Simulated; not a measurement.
# AlP (F-43m) under biaxial strain in the (001) plane, part 3 of 3

Aim: how do the optical modes of AlP (F-43m) shift and split under this strain?

DFT LDA, scalar-relativistic, plane waves, PAW; PAW set soft_1.

So far, mean high-frequency dielectric constant: step 4 (zone-centre response at rest) 8.33; step 6 (strain 4 %) 8.53.

The database entry behind the starting cell differs from later determinations by our own check (0.1 to 0.3 % short, probably kX units), so it need not match the best structure at ambient conditions.

## 8. Modes of this member: biaxial strain of -4 % in the (001) plane

The zone-centre modes follow for biaxial strain of -4 % in the (001) plane, with the response to a field.

input.yaml

```yaml
crystal:
  lattice:
    - [0.0, 2.608271051, 2.824438059]
    - [2.608271051, 0.0, 2.824438059]
    - [2.608271051, 2.608271051, 0.0]
  atoms:
    - { symbol: Al, position: [0.0, 0.0, 0.0] }
    - { symbol: P, position: [0.75, 0.75, 0.75] }
kpoints:
  mp_grid: { grid: [12, 12, 12] }
hamiltonian:
  xc: lda
  pseudopotentials: { kind: paw, paw: { folder: soft_1 }, xc_functional: pbe }
scf:
  occupations: { method: fixed }
output:
  eigenvalues: true
phonons:
  method: dfpt
  dielectric: true
  rigid_motions: translations
```

Run with:

```
> dft run input.yaml --threads 4 --pin off --max-ram 10240MiB --backend cpu --events-out ev --progress --plain --runs-dir out
```

Numbers of over 12 decimals in the logs are rounded to 6 here.

The program printed:

```text
[...]
Crystal: 2 atoms, lattice volume = 38.430 Å³
Basis set: ecut = 420 eV, 773 PW (Γ), exchange–correlation on 54×54×54 points (8 copies of the dense FFT grid, shifted against one another)
Bands: 8, of which v1, the nominal top of the filled ones, is band 4 counted from 1 (3 counted from 0)
Symmetry: 8 space group operations
k-points: 868 of 1728 (irreducible under 1 space group operation, time reversal used)
[...]
optical modes at Γ + LO–TO along q̂ = [1.0000, 0.0000, 0.0000]:
      ω (cm⁻¹)  modes    IR ((D/Å)²/amu)
[...]
optical modes at Γ + LO–TO along q̂ = [0.0000, 1.0000, 0.0000]:
      ω (cm⁻¹)  modes    IR ((D/Å)²/amu)
[...]
470.42      1             9.2922
        503.76      1             7.1573
  optical modes at Γ + LO–TO along q̂ = [0.0000, 0.0000, 1.0000]:
      ω (cm⁻¹)  modes    IR ((D/Å)²/amu)
        453.51      2            14.3146
        529.66      1             9.2922
[key lines of the parts left out:]
SCF converged after 8 iterations
Free energy (F): -1239.984744 eV
Fermi energy:    5.580015 eV
```

Run time: 36 s. Hardware: 4 threads of Intel Xeon Platinum 8488C (Sapphire Rapids), shared host; peak memory 1.1 GiB; 2.2 min of CPU time.

Numbers from this step:

```yaml
sum_rule_residual_before_enforcement: 5.48e-5 eV/Å²
miss_of_the_charge_sum_rule: 8.25e-4 e
estimated_error_of_the_dielectric_tensor: 0.02456
estimated_error_of_the_born_charges: 0.008704 e
highest_optical_mode_at_the_zone_centre_no_lo_to_term: 470.4 cm⁻¹
lowest_optical_zone_centre_mode: 453.5 cm⁻¹
mean_high_frequency_dielectric_constant: 8.407
largest_born_charge_third_of_the_trace: 2.213 e
mean_static_dielectric_constant: 10.47
top_of_the_zone_centre_spectrum_with_the_field: 529.7 cm⁻¹
```

Without the LO-TO term. Patterns of degenerate modes are one choice out of their space. Modes at Γ, with each element's share of the kinetic energy:

```csv
mode,frequency (cm⁻¹),symmetry,Al %,P %
1,0.0,acoustic,47,53
2,0.0,acoustic,47,53
3,0.0,acoustic,47,53
4,453.5,E,53,47
5,453.5,E,53,47
6,470.4,B2,53,47
```

Transverse modes. Lines of the infrared spectrum (strongest = 100):

```csv
position (cm⁻¹),label,relative intensity
454,E,100
470,B2,65
```

Without the LO-TO term the lowest optical mode is real, 454 cm⁻¹, and the highest lies at 470.4 cm⁻¹.

## 9. The series together

The members are set side by side, also those not shown above.

Stress is positive in compression; energies are extrapolated to zero smearing, and E0 is that at rest; the axis is the normal of the plane; the edges not held and the atoms are relaxed in each cell. State of the crystal along the series:

```csv
strain (%),in-plane stress (GPa),free strain along [001] (%),E - E0 (meV/atom),gap on mesh (eV),ε∞ along the axis,"ε∞ across the axis, mean",ε0 along the axis,"ε0 across the axis, mean","largest Born charge in size, a third of the trace (e)","top mode with the field, highest of q along x, y and z (cm⁻¹)"
-4,5.895,3.956,28.25,1.05,8.704,8.258,11.03,10.19,2.213,529.7
-3,4.283,2.998,15.56,1.147,8.585,8.254,10.87,10.23,2.211,520.6
-2,2.767,2.019,6.769,1.241,8.483,8.264,10.72,10.29,2.211,511.6
-1,1.341,1.017,1.655,1.331,8.399,8.29,10.6,10.38,2.213,502.7
0,-0.003553,0,0,1.419,8.332,8.332,10.49,10.49,2.217,493.9
1,-1.261,-1.054,1.594,1.305,8.282,8.39,10.41,10.63,2.225,490.9
2,-2.441,-2.135,6.235,1.196,8.25,8.465,10.35,10.81,2.235,487.6
3,-3.549,-3.25,13.72,1.094,8.238,8.56,10.3,11.02,2.247,484.1
4,-4.588,-4.399,23.87,0.9974,8.244,8.676,10.29,11.27,2.263,480.5
```

Without the LO-TO term; optical modes are counted from below at rest and tracked from member to member by their patterns, and modes that stay within 0.3 cm⁻¹ of each other stand once; labels, where given, are those at rest; the edges not held and the atoms are relaxed in each cell. Optical modes along the series:

```csv
strain (%),"optical mode 1 T2, singlet (cm⁻¹)","optical mode 2 T2, doublet (cm⁻¹)"
-4,470.4,453.5
-3,462.7,450.7
-2,455.1,447.5
-1,447.6,444
0,440.1,440.1
1,432.8,436
2,425.7,431.5
3,418.6,426.7
4,411.6,421.5
```

Value and slope at zero strain of a cubic (a lower polynomial where under five rows exist) through the rows within 2 % of rest. Slopes at rest:

```csv
mode,frequency (cm⁻¹),shift per percent of strain (cm⁻¹),shift per GPa of compressive stress (cm⁻¹)
"optical mode 1 T2, singlet",440.1,-7.36,5.66
"optical mode 2 T2, doublet",440.1,-4.03,3.1
```

## 10. Outcome

- members: 9
- highest optical mode at the zone centre (no LO-TO term), at rest: 440.1 cm⁻¹
- biaxial modulus in the (001) plane: 130 GPa
- optical mode 1 T2, singlet, shift per percent: -7.36 cm⁻¹
- optical mode 2 T2, doublet, shift per percent: -4.03 cm⁻¹

The stress changes by 1.30 GPa for each percent, a biaxial modulus of 130 GPa in the (001) plane. For each percent the free edge responds with -1.03 %. The strain lowers the symmetry: the level at 440.1 cm⁻¹ splits, into 470.4 and 453.5 cm⁻¹ at -4 %. The fastest shift in the table of slopes is -7.4 cm⁻¹ for each percent (optical mode 1 T2, singlet), or 5.7 cm⁻¹ for each GPa of compressive stress. For small strain, the measured shift of a line that Raman or infrared light can see, divided by its slope, estimates the stress, if the state of stress is of this kind. For infrared-active modes these slopes hold for the transverse lines; longitudinal ones carry the field and shift otherwise. These are harmonic frequencies at zero temperature: anharmonic shifts, linewidths and thermal expansion are left out. The PAW files were made for PBE; the program adapts parts of them to the functional of the run, but their partial waves stay those of PBE, an approximation that was not tested in this session. Only the zone centre was solved, so an instability at another wavevector cannot show here.

[Logs are printed without paths, hosts, clocks, repeated set-up lines and the standing remarks that a program may print on its own settings, such as how far it seeks lower states.]

[Hosts, paths, dates, database ids (printed as entryN), source tags and the programs' standing remarks are cut or masked in the printed files.]
